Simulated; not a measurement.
# Optical spectrum of MgBr2 (model structure), level by level

How far do the settings move the optical read-outs of MgBr2 (model structure)? The structure is a model built here, which may or may not match a known phase.

Program: an electronic-structure code. Level of theory: DFT, PBE, plane-wave PAW, default files, scalar-relativistic, independent-particle optical response without local fields. Results are calculated unless marked as measured.

**1. The structure**

The cell holds 3 atoms: 2 Br and 1 Mg. Cell: a = 3.893 Å, b = 3.893 Å, c = 29.846 Å, α = 90.0°, β = 90.0°, γ = 60.0°. All Mn replaced by Mg in a single layer of MnBr2. Vacuum lies along c. The height across the vacuum is the one that the program set for its solve, not the one typed.

**2. Relaxation**

Spectra hang on bond lengths, so the cell is first brought to its minimum.

This step: DFT, PBE, plane-wave PAW, default files, scalar-relativistic, relaxation.

The input, input.yaml:

```yaml
crystal:
  lattice:
    - [3.89290179, 0.0, 0.0]
    - [1.94645089, 3.37135184, 0.0]
    - [0.0, 0.0, 19.00877751]
  atoms:
    - { symbol: Br, position: [0.66666667, 0.66666667, 0.42048234] }
    - { symbol: Br, position: [0.33333333, 0.33333333, 0.57951766] }
    - { symbol: Mg, position: [0.0, 0.0, 0.5] }
  periodic: [true, true, false]
kpoints:
  mp_grid: { grid: [7, 7, 1] }
scf:
  occupations: { method: fermi_dirac, width: 0.05 }
hamiltonian:
  xc: pbe
  pseudopotentials: { kind: paw }
output:
  forces: true
  stress: true
relax:
  f_tol: 0.02
  max_steps: 50
  cell: {}
```

On the command line:

```sh
dft run input.yaml --threads 4 --pin off --max-ram 8192MiB --backend cpu --events-out ev --progress --plain --runs-dir out
```

Numbers of over 12 decimals in the logs are rounded to 6 here.

The log of the run:

```text
[...]
F+E_penalty+E_count = -7494.68645096 eV   max|allowed force component| = 2.016e-3 eV/Å   (the final SCF, on the basis selected at the relaxed cell)
  cell:  # Å, volume = 389.9590 Å³
    - [3.884187, 2.8802887719809076e-9, 0]
    - [1.942093, 3.363804, 0]
    - [0, 0, 29.846134]
  atoms:
    - { symbol: Br, position: [0.666667, 0.666667, 0.267956] }
    - { symbol: Br, position: [0.333333, 0.333333, 0.368936] }
    - { symbol: Mg, position: [0, 0, 0.318446] }
[key lines of the parts left out:]
SCF converged after 6 iterations
Free energy (F): -7494.686451 eV
Fermi energy:    -5.002847 eV
P = ½ c Tr σ = -0.0255 N/m
```

Run time: 5.3 s. Hardware: 4 threads of AMD EPYC 7R13 (Zen 3), shared host; peak memory 0.61 GiB.

With the open boundary the program solves in a cell lengthened to 29.8 Å along the normal; volumes below are of that cell.

Relaxation path:

```csv
step,energy less that of the first step (eV),largest force component (eV/Å),volume (Å³)
1,0.0000,0.0451,391.71
2,-0.0002,0.0395,391.10
3,-0.0006,0.0020,390.54
4,-0.0006,0.0020,389.96
5*,-0.0006,0.0020,389.96
```

Relaxation steps marked * repeat the geometry before them on a plane-wave basis chosen anew for their cell, so energy and pressure can jump there.

Forces are held to the 12 operations that the run works with; a distortion that breaks them can't arise in this run.

```
cell as run  before  after  change
      a (Å)   3.893  3.884  -0.2 %
      b (Å)   3.893  3.884  -0.2 %
```

The relaxed structure:

```
Br Mg
1.0
     3.88419    0.00000    0.00000
     1.94209    3.36380    0.00000
     0.00000    0.00000   29.84613
Br Mg
2 1
Direct
  0.66667 0.66667 0.26796
  0.33333 0.33333 0.36894
  0.00000 0.00000 0.31845
```

The relaxation ends with a largest force component of 0.0020 eV/Å.

**3. Spectrum**

With the density converged, the vertical transitions are summed over the zone.

This step: DFT, PBE, plane-wave PAW, default files, scalar-relativistic, independent-particle optical response without local fields.

The input, input.yaml:

```yaml
crystal:
  lattice:
    - [3.88418671, 2.9e-09, 0.0]
    - [1.9420933525, 3.3638043654, 0.0]
    - [0.0, 0.0, 18.01]
  atoms:
    - { symbol: Br, position: [0.6666666667, 0.6666666667, 0.4163276448] }
    - { symbol: Br, position: [0.3333333333, 0.3333333333, 0.5836723552] }
    - { symbol: Mg, position: [0.0, 0.0, 0.5] }
kpoints:
  mp_grid: { grid: [7, 7, 1] }
scf:
  occupations: { method: fixed }
hamiltonian:
  xc: pbe
  pseudopotentials: { kind: paw }
output:
  optics:
    e_range: [0, 15]
    de: 0.05
    sigma: 0.1
    nscf_kmesh: { grid: [18, 18, 1] }
    bands: { spectra_wanted_up_to: 15 }
```

The log of the run:

```text
[...]
Crystal: 3 atoms, lattice volume = 235.312 Å³
Basis set: ecut = 420 eV, 4693 PW (Γ)
Bands: 16, of which v1, the nominal top of the filled ones, is band 12 counted from 1 (11 counted from 0)
[...]
k-points: 8 of 49
[...]
SCF 1 converged in 8 iterations: F = -7494.686489 eV  dr2 = 7.20e-13
[...]
SCF converged after 8 iterations
Free energy (F): -7494.686489 eV
[...]
Fermi energy:    -4.053385 eV
[...]
(head of the table of spectra)
# eps_inf(xx yy zz) = 1.990579 1.990579 1.896785
# eps_inf_bands = all
# eps_inf_summed_bands(xx yy zz) = 1.978114 1.978114 1.884086
# eps_inf_completed(xx yy zz) = 1.990579 1.990579 1.896785
# k_sum = mesh_cells
# eps2_relative_error = 0.0006
# eps_inf_relative_error = 0.0041
# f_sum_n_eff(xx yy zz) = 15.200286 15.200286 15.170925 of n_electrons = 24.000000
# f_sum_n_eff_momentum_only(xx yy zz) = 14.912800 14.912800 14.926545
# n_bands = 53
# n_bands_set_by = photon_energy
# valid_up_to_ev = 21.076048
# evaluated_top_ev = 97.400000
# all_electron_strengths = true
# band_completion = completed
# lanczos_steps = 7
# wanted_up_to_ev = 15.000000
# change_inside_cells = 0.0003 (estimated)
```

Wall time 19 s (4 threads); peak memory 1.2 GiB; 72 s of CPU time.

This step gave:

```
static polarisability along x                         : 1.420 Å
onset (0.5 % absorbance, or the direct gap if higher) : 4.764 eV
strongest absorbance peak                             : 9.936 eV
peak absorbance                                       : 19.37 %
least direct gap on the mesh                          : 4.764 eV
bands summed                                          : 53
spectra valid up to                                   : 21.08 eV
program's estimate of the k-sum error in Im epsilon   : 0.06 %
electrons in the f-sum                                : 15.20
```

The absorbance of the free sheet, E ∥ x or y has structure finer than the step of the table below, so its rows give means over 0.5 eV, whole bins alone (the curve runs from 0 to 15 eV). Peaks (eV: height): 7.20: 18.7, 8.10: 13.9, 8.60: 17.2, 9.15: 17.3, 9.95: 19.3.

Table of absorbance of the free sheet, E ∥ x or y by photon energy; means over each step:

photon energy (eV), absorbance of the free sheet, E ∥ x or y (%) and a bar:
```
      4.0        0.0 
      4.5        0.1 
      5.0        2.3 ####
      5.5        2.4 ####
      6.0        3.0 #####
      6.5        9.4 ################
      7.0       16.1 ############################
      7.5       13.5 #######################
      8.0       12.0 #####################
      8.5       13.7 ########################
      9.0       15.0 ##########################
      9.5       14.8 #########################
     10.0       17.4 ##############################
     10.5       10.1 #################
     11.0        6.7 ############
     11.5        6.8 ############
     12.0        6.8 ############
     12.5        6.4 ###########
     13.0        5.8 ##########
     13.5        4.4 ########
     14.0        3.2 ######
     14.5        2.8 #####
```

**4. Sum at the mesh points, 17×17×1**

How good is the plain sum over mesh points?

Edit input.yaml of step 3 so:

```diff
@@ -21,3 +21,4 @@
     sigma: 0.1
-    nscf_kmesh: { grid: [18, 18, 1] }
+    nscf_kmesh: { grid: [17, 17, 1] }
+    kdotp_interpolation: "off"
     bands: { spectra_wanted_up_to: 15 }
```

The log of the run:

```text
[...]
Crystal: 3 atoms, lattice volume = 235.312 Å³
Basis set: ecut = 420 eV, 4693 PW (Γ)
Bands: 16, of which v1, the nominal top of the filled ones, is band 12 counted from 1 (11 counted from 0)
[...]
k-points: 8 of 49
[...]
SCF 1 converged in 8 iterations: F = -7494.686489 eV  dr2 = 7.20e-13
[...]
SCF converged after 8 iterations
Free energy (F): -7494.686489 eV
[...]
Fermi energy:    -4.053385 eV
[...]
(head of the table of spectra)
# eps_inf(xx yy zz) = 1.990578 1.990578 1.896793
# eps_inf_bands = all
# eps_inf_summed_bands(xx yy zz) = 1.978127 1.978127 1.884113
# eps_inf_completed(xx yy zz) = 1.990578 1.990578 1.896793
# k_sum = mesh_points (output.optics.kdotp_interpolation: off)
# eps_inf_relative_error = 0.0017
# f_sum_n_eff(xx yy zz) = 15.201667 15.201667 15.171856 of n_electrons = 24.000000
# f_sum_n_eff_momentum_only(xx yy zz) = 14.913904 14.913904 14.928729
# n_bands = 53
# n_bands_set_by = photon_energy
# valid_up_to_ev = 21.088483
# evaluated_top_ev = 97.350000
# all_electron_strengths = true
# band_completion = completed
# lanczos_steps = 7
# wanted_up_to_ev = 15.000000
```

The job ended after 8.6 s (4 threads; peak memory 0.69 GiB; 31 s of CPU time).

This step gave:

| Quantity | Value |
| --- | --- |
| spectra valid up to | 21.09 eV |

The sum runs over mesh points 0.11 Å⁻¹ apart with no interpolation, so peaks are partly noise of the mesh and static values carry its error.

The absorbance of the free sheet has structure finer than the step of the table below, so its rows give means over 0.5 eV, whole bins alone (the curve runs from 0 to 15 eV). Peaks (eV: height): base run 7.20: 18.7, 8.10: 13.9, 8.60: 17.2, 9.15: 17.3, 9.95: 19.3; sum at the mesh points, 17×17×1 7.20: 19.9, 7.80: 14.1, 8.15: 13.4, 8.65: 17.3, 9.20: 18.6, 9.80: 20.1, 11.55: 8.24.

The runs together. The absorbance of the free sheet by photon energy; means over each step:

| photon energy (eV) | base run (%) | sum at the mesh points, 17×17×1 (%) |
| --- | --- | --- |
| 4.0 | 0 | 0 |
| 4.5 | 0.118 | 0.130 |
| 5.0 | 2.25 | 2.29 |
| 5.5 | 2.36 | 2.62 |
| 6.0 | 2.97 | 2.73 |
| 6.5 | 9.44 | 9.39 |
| 7.0 | 16.1 | 16.0 |
| 7.5 | 13.5 | 13.2 |
| 8.0 | 12.0 | 12.1 |
| 8.5 | 13.7 | 13.9 |
| 9.0 | 15.0 | 14.9 |
| 9.5 | 14.8 | 14.4 |
| 10.0 | 17.4 | 17.6 |
| 10.5 | 10.1 | 9.93 |
| 11.0 | 6.71 | 6.75 |
| 11.5 | 6.80 | 6.92 |
| 12.0 | 6.83 | 6.86 |
| 12.5 | 6.41 | 6.27 |
| 13.0 | 5.81 | 5.88 |
| 13.5 | 4.36 | 4.28 |
| 14.0 | 3.20 | 3.26 |
| 14.5 | 2.78 | 2.75 |

The static polarisability stays at 1.42 Å and the least direct gap stays at 4.76 eV, in 45 % of the base run's time.

**5. Norm-conserving files**

Norm-conserving potentials need a higher cutoff and treat the core region otherwise than PAW, so they check the potentials.

This step: DFT, PBE, plane waves, norm-conserving files, scalar-relativistic, independent-particle optical response without local fields.

Edit input.yaml of step 4 so:

```diff
@@ -15,3 +15,3 @@
   xc: pbe
-  pseudopotentials: { kind: paw }
+  pseudopotentials: { kind: nc }
 output:
@@ -21,4 +21,3 @@
     sigma: 0.1
-    nscf_kmesh: { grid: [17, 17, 1] }
-    kdotp_interpolation: "off"
+    nscf_kmesh: { grid: [18, 18, 1] }
     bands: { spectra_wanted_up_to: 15 }
```

The log of the run:

```text
[...]
Crystal: 3 atoms, lattice volume = 235.312 Å³
Basis set: ecut = 1142.878222 eV, 20679 PW (Γ)
Bands: 16, of which v1, the nominal top of the filled ones, is band 12 counted from 1 (11 counted from 0)
[...]
k-points: 8 of 49
[...]
SCF 1 converged in 7 iterations: F = -2686.598602 eV  dr2 = 2.66e-8
[...]
SCF converged after 7 iterations
Free energy (F): -2686.598602 eV
[...]
Fermi energy:    -4.054712 eV
[...]
(head of the table of spectra)
# eps_inf(xx yy zz) = 1.996976 1.996976 1.902855
# eps_inf_bands = all
# eps_inf_summed_bands(xx yy zz) = 1.983866 1.983866 1.889521
# eps_inf_completed(xx yy zz) = 1.996976 1.996976 1.902855
# k_sum = mesh_cells
# eps2_relative_error = 0.0006
# eps_inf_relative_error = 0.0041
# f_sum_n_eff(xx yy zz) = 15.373990 15.373990 15.344968 of n_electrons = 24.000000
# f_sum_n_eff_momentum_only(xx yy zz) = 15.092535 15.092535 15.080192
# n_bands = 53
# n_bands_set_by = photon_energy
# valid_up_to_ev = 21.079666
# evaluated_top_ev = 97.450000
# band_completion = completed
# lanczos_steps = 11
# wanted_up_to_ev = 15.000000
# change_inside_cells = 0.0003 (estimated)
```

Wall time 51 s (4 threads); peak memory 2.1 GiB.

This step gave:

| Quantity | Value |
| --- | --- |
| static polarisability along x | 1.429 Å |
| onset (0.5 % absorbance, or the direct gap if higher) | 4.760 eV |
| strongest absorbance peak | 9.940 eV |
| peak absorbance | 19.45 % |
| least direct gap on the mesh | 4.760 eV |
| spectra valid up to | 21.08 eV |
| electrons in the f-sum | 15.37 |

The absorbance of the free sheet has structure finer than the step of the table below, so its rows give means over 0.5 eV, whole bins alone (the curve runs from 0 to 15 eV). Peaks (eV: height): base run 7.20: 18.7, 8.10: 13.9, 8.60: 17.2, 9.15: 17.3, 9.95: 19.3; norm-conserving files 7.20: 18.7, 8.05: 13.9, 8.60: 17.2, 9.15: 17.4, 9.95: 19.4.

The runs together. Absorbance of the free sheet against photon energy; means over each step:

| photon energy (eV) | base run (%) | norm-conserving files (%) |
| --- | --- | --- |
| 4.0 | 0 | 0 |
| 4.5 | 0.118 | 0.128 |
| 5.0 | 2.25 | 2.26 |
| 5.5 | 2.36 | 2.35 |
| 6.0 | 2.97 | 2.97 |
| 6.5 | 9.44 | 9.53 |
| 7.0 | 16.1 | 16.0 |
| 7.5 | 13.5 | 13.5 |
| 8.0 | 12.0 | 12.1 |
| 8.5 | 13.7 | 13.8 |
| 9.0 | 15.0 | 15.0 |
| 9.5 | 14.8 | 14.9 |
| 10.0 | 17.4 | 17.5 |
| 10.5 | 10.1 | 10.2 |
| 11.0 | 6.71 | 6.78 |
| 11.5 | 6.80 | 6.84 |
| 12.0 | 6.83 | 6.92 |
| 12.5 | 6.41 | 6.46 |
| 13.0 | 5.81 | 5.91 |
| 13.5 | 4.36 | 4.43 |
| 14.0 | 3.20 | 3.25 |
| 14.5 | 2.78 | 2.84 |

The static polarisability goes from 1.42 to 1.43 Å, the least direct gap stays at 4.76 eV, the onset stays at 4.76 eV and the strongest peak stays at 9.94 eV, at 2.7 times the base run's time.

**6. Runs side by side**

Times are for 4 threads of AMD EPYC 7R13 (Zen 3), shared host. The runs compared:

```csv
no.,run,static polarisability along x (Å),least direct gap on the mesh (eV),time,memory (GiB)
1,spectrum,1.420,4.764,19 s,1.2
2,"sum at the mesh points, 17×17×1 (k not converged)",1.420,4.764,8.6 s,0.69
3,norm-conserving files,1.429,4.760,51 s,2.1
```

**7. Outcome**

```json
{
 "static polarisability along x": "1.42 Å",
 "onset (0.5 % absorbance, or the direct gap if higher)": "4.76 eV",
 "strongest absorbance peak": "9.94 eV",
 "peak absorbance": "19.4 %"
}
```

In words: The static polarisability changes by under 1 % in “norm-conserving files” and “sum at the mesh points, 17×17×1”. Lines 0.1 eV wide carry a tail of absorption under the direct gap, past the threshold already at 4.70 eV. Excitons and phonon-assisted transitions are missing, and so are local fields; PBE gaps are as a rule too small, which pulls the onset down and the polarisability up. In the base run ε includes the program's bounded estimate of what the bands above those summed add. In the base run the cell is 18.0 Å high, and the in-plane polarisability is (ε − 1) times that height over 4π; a run in another cell uses its own height.

[Logs are printed without paths, hosts, clocks, repeated set-up lines and the standing remarks that a program may print on its own settings, such as how far it seeks lower states.]

[Hosts, paths, dates, database ids (printed as entryN), source tags and the programs' standing remarks are cut or masked in the printed files.]
